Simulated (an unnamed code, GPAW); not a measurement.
# CdHOF (model structure) sheet: optical absorption, part 2 of 2

A sheet has no bulk dielectric constant, so the results for CdHOF (model structure) are given per area. The structure is a model built here, which may or may not match a known phase. The cell is first relaxed with the unnamed code.

GPAW 26.7.0; DFT, RPBE, plane-wave PAW (GPAW data sets), scalar-relativistic, RPA, optical limit.

So far: Set-up; Relaxation.

### 3. Ground state

The self-consistent density comes first; it also tells whether there is a gap, which decides the occupations and the need for a Drude term.

This step: DFT, RPBE, plane-wave PAW (GPAW data sets), scalar-relativistic, ground state (GPAW 26.7.0).

The cell differs from the one that the last finished run ended in (c 29.876 → 19.445 Å).

gs.py

```python
from ase import Atoms
from ase.dft.bandgap import bandgap
from gpaw import GPAW, PW, FermiDirac

atoms = Atoms(['Cd', 'F', 'O', 'H'],
              cell=[[3.62263540, 0.00000000, 0.00000000],
                    [1.81131770, 3.13729429, 0.00000000],
                    [0.00000000, 0.00000000, 19.44460935]],
              scaled_positions=[[1.00000000, 0.00000000, 0.47347552],
                                [0.33333333, 0.33333333, 0.42097976],
                                [0.66666667, 0.66666667, 0.52921563],
                                [0.66666667, 0.66666667, 0.57902024]],
              pbc=[True, True, False])
atoms.calc = GPAW(mode=PW(500), xc='RPBE', kpts={'size': (7, 7, 1), 'gamma': True},
                  occupations=FermiDirac(0.05), maxiter=150, txt='gs.txt')
print('energy (eV)', atoms.get_potential_energy())
print('Fermi level (eV)', atoms.calc.get_fermi_level())
print('valence electrons', atoms.calc.get_number_of_electrons())
print('gap (eV)', bandgap(atoms.calc, output=None)[0])
print('direct gap (eV)', bandgap(atoms.calc, direct=True, output=None)[0])
atoms.calc.write('gs.gpw')
```

Run with:

```
> OMP_NUM_THREADS=1 python gs.py
```

Numbers of over 12 decimals in the logs are rounded to 6 here.

The log of the run:

```text
__  _  _
 | _ |_)|_||  |
 |__||  | ||/\| - 26.7.0

Versions:
  Python: 3.12.14
  ASE:    3.29.0
  Numpy:  2.5.5
  Scipy:  1.18.1
  Libxc:  7.0.0

Input parameters:
  mode=PW(ecut=500.0),
  kpts=MonkhorstPack(size=(7, 7, 1), gamma=True),
  maxiter=150,
  occupations=Occupations(name='fermi-dirac', width=0.05, fixmagmom=False),
  xc=XC(name='RPBE')

Diagonalizing LCAO Hamiltonian
Converting LCAO to pw mode

             H
             O

        F  Cd

Atoms  # Å, Bohr magnetons
|   | symbol |        x |        y |         z |    initial magnetic moments |
| 0 |     Cd | 3.622635 | 0.000000 |  9.206547 | ( 0.0000,  0.0000,  0.0000) |
| 1 |      F | 1.811318 | 1.045765 |  8.185787 | ( 0.0000,  0.0000,  0.0000) |
| 2 |      O | 3.622635 | 2.091530 | 10.290391 | ( 0.0000,  0.0000,  0.0000) |
| 3 |      H | 3.622635 | 2.091530 | 11.258822 | ( 0.0000,  0.0000,  0.0000) |

Unit cell  # Å
| periodic |        x |        y |         z |   lengths |    angles |
|      yes | 3.622635 | 0.000000 |  0.000000 |  3.622635 | 90.000000 |
|      yes | 1.811318 | 3.137294 |  0.000000 |  3.622635 | 90.000000 |
|       no | 0.000000 | 0.000000 | 19.444609 | 19.444609 | 60.000000 |

Number of symmetries: 2
Symmetry operations  # r_c * U_cc + t_c -> r_c
|   | kind |            matrix            |
| 0 |  E   |  1, 0, 0,  0, 1, 0,  0, 0, 1 |
| 1 |  σ   | -1, 0, 0, -1, 1, 0,  0, 0, 1 |

BZ-sampling:
  Number of BZ points: 49
  Number of IBZ points: 16

  Monkhorst-Pack size: [7, 7, 1]
  Monkhorst-Pack shift: [0, 0, 0]

K-points  # in reciprocal-cell coordinates
|     |                                coordinates |     weight |
|   0 | (  0.00000000,   0.00000000,   0.00000000) | 0.02040816 |
|   1 | (  0.00000000,   0.14285714,   0.00000000) | 0.04081633 |
|   2 | (  0.00000000,   0.28571429,   0.00000000) | 0.04081633 |
|   3 | (  0.00000000,   0.42857143,   0.00000000) | 0.04081633 |
|   4 | (  0.14285714,  -0.42857143,   0.00000000) | 0.04081633 |
|   5 | (  0.14285714,   0.14285714,   0.00000000) | 0.08163265 |
|   6 | (  0.14285714,   0.28571429,   0.00000000) | 0.08163265 |
|   7 | (  0.14285714,   0.42857143,   0.00000000) | 0.08163265 |
|   8 | (  0.28571429,  -0.28571429,   0.00000000) | 0.08163265 |
|   9 | (  0.28571429,   0.14285714,   0.00000000) | 0.04081633 |
| ... |                                            |            |
|  15 | (  0.42857143,   0.42857143,   0.00000000) | 0.08163265 |

Plane wave coefficients: 5687
Cutoff: 500.0 eV

Spin-components: 1 (collinear spins)
Bands:           18
Projectors:      19
Spin-degeneracy: 2
Datatype:        complex128

Parallelization:
  kpt:    1
  domain: 1
  band:   1

Density:
  Valence electrons: 26.0
  Components: 1
  Grid points: [ 20  20 105]
  Charge: 0.0  # |e|

Potential:
  Grid points: [ 20  20 105]

species:
  Cd:
    name:    Cadmium
    id:
    Z:       48.0
    valence: 12
    core:    36
    charge:  0.0  # [|e|]
    compensation charges:
      type: gauss
      rc: 0.38  # [Å]
      lmax: 2
    cutoffs:
      filter: 2.12  # [Å]
      core: 2.62  # [Å]
    projectors
    | kind |    occ | energy [eV] | rcut [Å] |
    |   5s |  2.000 |      -5.542 |    1.191 |
    |   5p |  0.000 |      -1.167 |    1.228 |
    |   4d | 10.000 |     -11.705 |    1.164 |
    |    s |        |      21.670 |    1.191 |
    |    p |        |      26.044 |    1.228 |
    |    d |        |      15.507 |    1.164 |

    Using partial waves for Cd as LCAO basis

  F:
    name:    Fluorine
    id:
    Z:       9.0
    valence: 7
    core:    2
    charge:  0.0  # [|e|]
    compensation charges:
      type: gauss
      rc: 0.20  # [Å]
      lmax: 2
    cutoffs:
      filter: 1.14  # [Å]
      core: 0.74  # [Å]
    projectors
    | kind |    occ | energy [eV] | rcut [Å] |
    |   2s |  2.000 |     -29.979 |    0.635 |
    |   2p |  5.000 |     -11.057 |    0.635 |
    |    s |        |      -2.768 |    0.635 |
    |    p |        |      16.154 |    0.635 |
    |    d |        |       0.000 |    0.635 |

    Using partial waves for F as LCAO basis

  O:
    name:    Oxygen
    id:
    Z:       8.0
    valence: 6
    core:    2
    charge:  0.0  # [|e|]
    compensation charges:
      type: gauss
      rc: 0.21  # [Å]
      lmax: 2
    cutoffs:
      filter: 1.17  # [Å]
      core: 0.83  # [Å]
    projectors
    | kind |    occ | energy [eV] | rcut [Å] |
    |   2s |  2.000 |     -24.041 |    0.688 |
    |   2p |  4.000 |      -8.984 |    0.598 |
    |    s |        |       3.170 |    0.688 |
    |    p |        |      18.228 |    0.598 |
    |    d |        |       0.000 |    0.619 |

    Using partial waves for O as LCAO basis

  H:
    name:    Hydrogen
    id:
    Z:       1.0
    valence: 1
    core:    0
    charge:  0.0  # [|e|]
    compensation charges:
      type: gauss
      rc: 0.15  # [Å]
      lmax: 2
    cutoffs:
      filter: 0.85  # [Å]
      core: 0.53  # [Å]
    projectors
    | kind |    occ | energy [eV] | rcut [Å] |
    |   1s |  1.000 |      -6.572 |    0.476 |
    |    s |        |      20.639 |    0.476 |
    |    p |        |       0.000 |    0.476 |

    Using partial waves for H as LCAO basis

Reference energy: -156953.791414  # eV

eigensolver:
  PPCG
  Converge bands: occupied
  niter=2

density mixing:
  MSR1-Mixer
  Pratt-step length: 0.05
  Maximum mixing coefficient: 0.75
  Old densities: 10
  SVD Regularization: 0.005
  Good broyden scale: 1.0
  Trust region scale: 1.0
  Backstep threshold: 4.0
  History deletion threshold: 6.0
  Fourier metric: weight=20.0, sigma=0.015

occupation numbers:
  Fermi-Dirac:
    width: 0.0500  # eV

poisson solver:
  ecut: 4000.0  # eV

xc functional:
  name: RPBE with 2 nearest neighbor stencil

convergence criteria:
- Maximum [total energy] change in last 3 cyles: 0.0005 eV / valence electron
- Maximum integral of absolute [dens]ity change: 0.0001 electrons / valence electron
- Maximum integral of absolute [eigenst]ate change: 4e-08 eV^2 / valence electron
maximum number of iterations: 150

SCF iterations
|iter     |      energy | eigst |  dens |
|iter:   1||  -18.358935 | -0.23 |       |
|iter:   2||  -17.608757 | -1.78 | -0.91 |
|iter:   3||  -15.561976 | -0.41 | -0.95 |
|iter:   4||  -15.542079 | -2.45 | -1.44 |
|iter:   5||  -15.538400 | -3.01 | -1.74 |
|iter:   6||  -15.538718c| -4.29 | -2.75 |
|iter:   7||  -15.538807c| -4.66 | -3.08 |
|iter:   8||  -15.538810c| -5.26 | -3.42 |
|iter:   9||  -15.538811c| -6.89 | -4.15c|
|iter:  10||  -15.538812c| -8.21c| -4.61c|

Converged in 10 steps
Energy contributions relative to reference atoms: (reference = -156953.791414)

Energy contributions:
  Kinetic:          34.762106
  Coulomb:         -32.554300
  Zero:              0.284093
  External:          0.000000
  Xc:              -18.030709
  Entropy:          -0.000000
  Spinorbit:         0.000000
  ----------------------------
  Free energy:     -15.538812
  Extrapolated:    -15.538812

dipole moment: (6.165697, -9.916886, 0.242309)  # |e|*Ang

Fermi level: -3.563
Eigenvalues  # (at kpt = [0.000, 0.000, 0.000])
| band index |      eig [eV] | occ [0-2] |
|          0 |       -25.258 |     2.000 |
|        ... |               |           |
|          5 |        -9.868 |     2.000 |
|          6 |        -9.868 |     2.000 |
|          7 |        -9.049 |     2.000 |
|          8 |        -6.345 |     2.000 |
|          9 |        -6.064 |     2.000 |
|         10 |        -6.064 |     2.000 |
|         11 |        -4.628 |     2.000 |
|         12 |        -4.628 |     2.000 |
|         13 |        -1.827 |     0.000 |
|         14 |        -0.002 |     0.000 |
|         15 |         1.418 |     0.000 |
|         16 |         2.161 |     0.000 |
|         17 |         2.447 |     0.000 |

Gap: 2.801 eV
Transition (v -> c):
  (s=0, k=0, n=12, [0.00, 0.00, 0.00]) -> (s=0, k=0, n=13, [0.00, 0.00, 0.00])
No difference between direct/indirect transitions
vacuum-level: 1.791  # V

--- standard output ---
energy (eV) -15.538812
Fermi level (eV) -3.563478
valence electrons 26.0
gap (eV) 2.800577
direct gap (eV) 2.800577
```

Read-outs, printed or worked out from the files:

* energy: -15.54 eV
* Fermi energy: -3.563 eV
* gap on the k-mesh: 2.801 eV
* direct gap on the mesh: 2.801 eV
* electrons: 26

There is a gap, 2.80 eV on this mesh (points off the mesh can give less), so no carriers' term is needed.

### 4. Bands for the response

At the fixed density, many empty bands are solved on the mesh of the response, since the spectrum sums over them.

This step: DFT, RPBE, plane-wave PAW (GPAW data sets), scalar-relativistic, bands at fixed density (GPAW 26.7.0).

nscf.py

```python
from ase.dft.bandgap import bandgap
from gpaw import GPAW, FermiDirac

calc = GPAW('gs.gpw').fixed_density(kpts={'size': (18, 18, 1), 'gamma': True}, nbands=60, convergence={'bands': 54},
                                    occupations=FermiDirac(0.001), txt='nscf.txt')
print('gap (eV)', bandgap(calc, output=None)[0])
print('direct gap (eV)', bandgap(calc, direct=True, output=None)[0])
print('top band over the Fermi level (eV)', min(calc.get_eigenvalues(kpt=k)[53] for k in range(len(calc.get_ibz_k_points()))) - calc.get_fermi_level())
calc.write('full.gpw', mode='all')
```

Run with:

```
> OMP_NUM_THREADS=1 python nscf.py
```

The log of the run:

```text
Diagonalizing LCAO Hamiltonian
Converting LCAO to pw mode
convergence criteria:
- Maximum integral of absolute [eigenst]ate change: 4e-08 eV^2 / valence electron
maximum number of iterations: 150

SCF iterations
|iter     |      energy | eigst |  dens |
|iter:   1||             | +3.59 |       |
|iter:   2||             | +2.19 |       |
|iter:   3||             | +1.16 |       |
|iter:   4||             | -0.10 |       |
|iter:   5||             | -1.15 |       |
|iter:   6||             | -2.01 |       |
|iter:   7||             | -2.73 |       |
|iter:   8||             | -3.48 |       |
|iter:   9||             | -4.20 |       |
|iter:  10||             | -4.89 |       |
|iter:  11||             | -5.58 |       |
|iter:  12||             | -6.22 |       |
|iter:  13||             | -6.85 |       |
|iter:  14||             | -7.37 |       |
|iter:  15||             | -7.85c|       |
SCF steps: 15
  __  _  _
 | _ |_)|_||  |
 |__||  | ||/\| - 26.7.0

Versions:
  Python: 3.12.14
  ASE:    3.29.0
  Numpy:  2.5.5
  Scipy:  1.18.1
  Libxc:  7.0.0

Input parameters:
  mode=PW(ecut=500.0),
  convergence={'bands': 54},
  gpts=array([ 20,  20, 105]),
  kpts=MonkhorstPack(size=(18, 18, 1), gamma=True),
  maxiter=150,
  nbands=60,
  occupations=Occupations(name='fermi-dirac', width=0.001, fixmagmom=False),
  parallel={},
  xc=XC(name='RPBE')

--- standard output ---
gap (eV) 2.800577
direct gap (eV) 2.800577
top band over the Fermi level (eV) 21.451249
```

### 5. Dielectric function, RPA

Transitions between filled and empty bands, summed over the zone, give the optical response, so mesh, band count and broadening shape it.

The induced potential is part of this response.

This step: DFT, RPBE, plane-wave PAW (GPAW data sets), scalar-relativistic, RPA, optical limit (GPAW 26.7.0).

df.py

```python
from gpaw.response.df import DielectricFunction

df = DielectricFunction('full.gpw', frequencies={'type': 'nonlinear', 'domega0': 0.03, 'omega2': 8},
                        ecut=80,
                        eta=0.05,
                        nbands=54,
                        truncation='2D',
                        txt='df.txt')
for direction in ['x', 'z']:
    df.get_polarizability(xc='RPA', direction=direction, filename=f'df_{direction}.csv')
```

Run with:

```
> OMP_NUM_THREADS=1 python df.py
```

The log of the run:

```text
Using integrator: PointIntegrator
NonLinearFrequencyDescriptor(from 0.000 to 45.181 eV, 452 points)
Nonperiodic BCs:  [False False  True]
Using integrator: PointIntegrator
NonLinearFrequencyDescriptor(from 0.000 to 45.181 eV, 452 points)
Nonperiodic BCs:  [False False  True]

Calculating chi0 body with:
    Ground state adapter containing:
    Number of spins: 1
    Number of kpoints: 324
    Number of irreducible kpoints: 91
    Number of completely occupied states: 13
    Number of partially occupied states: 13

    Linear response parametrization:
    q_c: [0.0, 0.0, 0.0]
    Number of frequency points: 452
    Planewave cutoff: 80.0
    Number of bands: 54
    Number of planewaves: 371
    Broadening (eta): 0.05

Integrating chi0 body.

Symmetries of q_c:
    Direct symmetries (Uq -> q): 2
    Indirect symmetries (TUq -> q): 2
In total 4 allowed symmetries.

91 groups of equivalent kpoints. 71.913580% reduction.

Integral kind: spectral function

Calculating chi0 optical extensions with:
    Ground state adapter containing:
    Number of spins: 1
    Number of kpoints: 324
    Number of irreducible kpoints: 91
    Number of completely occupied states: 13
    Number of partially occupied states: 13

    Linear response parametrization:
    Number of frequency points: 452
    Planewave cutoff: 80.0
    Number of bands: 54
    Number of planewaves: 371
    Broadening (eta): 0.05
Integrating chi0 head and wings.

Symmetries of q_c:
    Direct symmetries (Uq -> q): 2
    Indirect symmetries (TUq -> q): 2
In total 4 allowed symmetries.

91 groups of equivalent kpoints. 71.913580% reduction.

Integral kind: spectral function wings
```

Read-outs, printed or worked out from the files:

```
static polarisability along x : 0.6556 Å
```

Some rows of df_x.csv (energy; Re and Im without local fields; Re and Im with them):

```text
0.000000, 0.683690, 0.000000, 0.655581, 0.000000
0.555532, 0.689424, 0.001052, 0.661004, 0.000994
1.143969, 0.709579, 0.002462, 0.680043, 0.002324
1.768324, 0.754697, 0.005120, 0.722533, 0.004810
2.431988, 0.872655, 0.016404, 0.832501, 0.015152
3.138794, 0.876280, 0.380621, 0.850092, 0.353149
3.893091, 0.913790, 0.435541, 0.890987, 0.410785
4.699832, 0.462517, 0.476603, 0.442689, 0.469362
5.564682, 0.409556, 0.500406, 0.392582, 0.511855
6.494155, 0.541850, 0.781249, 0.545903, 0.740759
7.495775, 0.498833, 0.529055, 0.455761, 0.506174
8.578281, 0.193323, 0.882305, 0.218932, 0.875744
9.751884, 0.165232, 0.542622, 0.128138, 0.518015
11.028587, 0.007615, 0.678782, -0.017212, 0.655110
12.422601, 0.058725, 0.448222, 0.039371, 0.391360
13.950874, -0.122582, 0.579018, -0.091845, 0.535834
15.633783, -0.259228, 0.427806, -0.219187, 0.423806
17.496047, -0.135461, 0.282345, -0.121911, 0.259344
19.567954, -0.199388, 0.261892, -0.172469, 0.277181
```

The absorbance of the free sheet, E ∥ x has structure finer than the step of the table below, so its rows give means over 0.5 eV, whole bins alone (the curve runs from 0 to 21.3 eV). Peaks (eV: height): 8.33: 5.46, 9.02: 4.15, 10.10: 4.03, 10.95: 4.54, 11.33: 4.60, 13.69: 5.72, 15.25: 5.14.

Sum at mesh points, not converged in k; values under the direct gap are tails of Lorentzian lines. The absorbance of the free sheet, E ∥ x by photon energy; means over each step:

| photon energy (eV) | absorbance of the free sheet, E ∥ x (%) |
| --- | --- |
| 0.5 | 3.1e-4 |
| 1.0 | 0.00129 |
| 1.5 | 0.00345 |
| 2.0 | 0.00879 |
| 2.5 | 0.0455 |
| 3.0 | 0.568 |
| 3.5 | 0.612 |
| 4.0 | 0.746 |
| 4.5 | 1.80 |
| 5.0 | 1.71 |
| 5.5 | 1.69 |
| 6.0 | 2.00 |
| 6.5 | 2.43 |
| 7.0 | 2.77 |
| 7.5 | 2.72 |
| 8.0 | 3.09 |
| 8.5 | 4.77 |
| 9.0 | 3.78 |
| 9.5 | 3.20 |
| 10.0 | 3.41 |
| 10.5 | 3.86 |
| 11.0 | 4.14 |
| 11.5 | 3.87 |
| 12.0 | 3.54 |
| 12.5 | 3.24 |
| 13.0 | 3.67 |
| 13.5 | 4.19 |
| 14.0 | 4.46 |
| 14.5 | 3.91 |
| 15.0 | 4.62 |
| 15.5 | 4.29 |
| 16.0 | 3.42 |
| 16.5 | 3.19 |
| 17.0 | 3.16 |
| 17.5 | 2.91 |
| 18.0 | 3.35 |
| 18.5 | 2.86 |
| 19.0 | 3.49 |
| 19.5 | 3.27 |
| 20.0 | 3.03 |
| 20.5 | 2.95 |
| 21.0 | 2.58 |

The Im polarisability per area has structure finer than the step of the table below, so its rows give means over 0.5 eV, whole bins alone (the curve runs from 0 to 21.3 eV). Peaks (eV: height): E ∥ x 4.38: 0.854, 4.93: 0.959, 6.02: 0.756, 6.49: 0.741, 7.21: 0.838, 8.33: 1.09, 9.02: 0.754; E ∥ z 9.15: 0.137, 16.44: 0.272, 17.28: 0.323, 21.08: 0.339.

Sum at mesh points, not converged in k; values under the direct gap are tails of Lorentzian lines. The Im polarisability per area by photon energy; means over each step:

| photon energy (eV) | E ∥ x (Å) | E ∥ z (Å) |
| --- | --- | --- |
| 0.5 | 9.0e-4 | 5.3e-5 |
| 1.0 | 0.00197 | 1.1e-4 |
| 1.5 | 0.00356 | 1.7e-4 |
| 2.0 | 0.00680 | 2.4e-4 |
| 2.5 | 0.0275 | 3.2e-4 |
| 3.0 | 0.297 | 4.5e-4 |
| 3.5 | 0.277 | 6.5e-4 |
| 4.0 | 0.295 | 0.00122 |
| 4.5 | 0.640 | 0.0105 |
| 5.0 | 0.551 | 0.0228 |
| 5.5 | 0.492 | 0.0322 |
| 6.0 | 0.532 | 0.0368 |
| 6.5 | 0.603 | 0.0415 |
| 7.0 | 0.638 | 0.0438 |
| 7.5 | 0.586 | 0.0547 |
| 8.0 | 0.626 | 0.0633 |
| 8.5 | 0.927 | 0.0798 |
| 9.0 | 0.687 | 0.117 |
| 9.5 | 0.548 | 0.111 |
| 10.0 | 0.555 | 0.0894 |
| 10.5 | 0.600 | 0.116 |
| 11.0 | 0.617 | 0.107 |
| 11.5 | 0.550 | 0.113 |
| 12.0 | 0.480 | 0.126 |
| 12.5 | 0.420 | 0.107 |
| 13.0 | 0.461 | 0.109 |
| 13.5 | 0.508 | 0.115 |
| 14.0 | 0.525 | 0.128 |
| 14.5 | 0.441 | 0.173 |
| 15.0 | 0.507 | 0.159 |
| 15.5 | 0.455 | 0.190 |
| 16.0 | 0.348 | 0.231 |
| 16.5 | 0.314 | 0.249 |
| 17.0 | 0.302 | 0.250 |
| 17.5 | 0.269 | 0.291 |
| 18.0 | 0.303 | 0.276 |
| 18.5 | 0.250 | 0.253 |
| 19.0 | 0.299 | 0.206 |
| 19.5 | 0.272 | 0.254 |
| 20.0 | 0.245 | 0.285 |
| 20.5 | 0.233 | 0.318 |
| 21.0 | 0.198 | 0.323 |

### 6. Results

```yaml
static_polarisability_along_x: 0.656 Å
```

**Reading.** At this level (RPBE, RPA) the CdHOF sheet has a static in-plane polarisability of 0.66 Å and absorbs 0.0 % of green light at normal incidence. On the mesh the gap is 2.80 eV and the least direct gap 2.80 eV. Excitons and phonon-assisted transitions are missing; RPBE gaps are as a rule too small, which pulls the onset down and the polarisability up. The curves end at 21 eV, about where the summed bands run out. GPAW gives the polarisability directly, with the Coulomb interaction cut off across the sheet. In this version of GPAW the matrix elements of the optical limit are incomplete, which can lower ε − 1 by up to a tenth where first-row anions or d states rule, and shift it by more in d metals. The sum runs over mesh points 0.11 Å⁻¹ apart with no interpolation, so peaks are partly noise of the mesh and static values carry its error. Besides steps told in other documents, this task had 1 run with a known fault of program or setting; those not told in a step above aren't shown.

[Machine, clock and banner lines and Python warnings are left out of the logs.]

[Logs are printed without paths, hosts, clocks, repeated set-up lines and the standing remarks that a program may print on its own settings, such as how far it seeks lower states.]

[Hosts, paths, dates, database ids (printed as entryN), source tags and the programs' standing remarks are cut or masked in the printed files.]
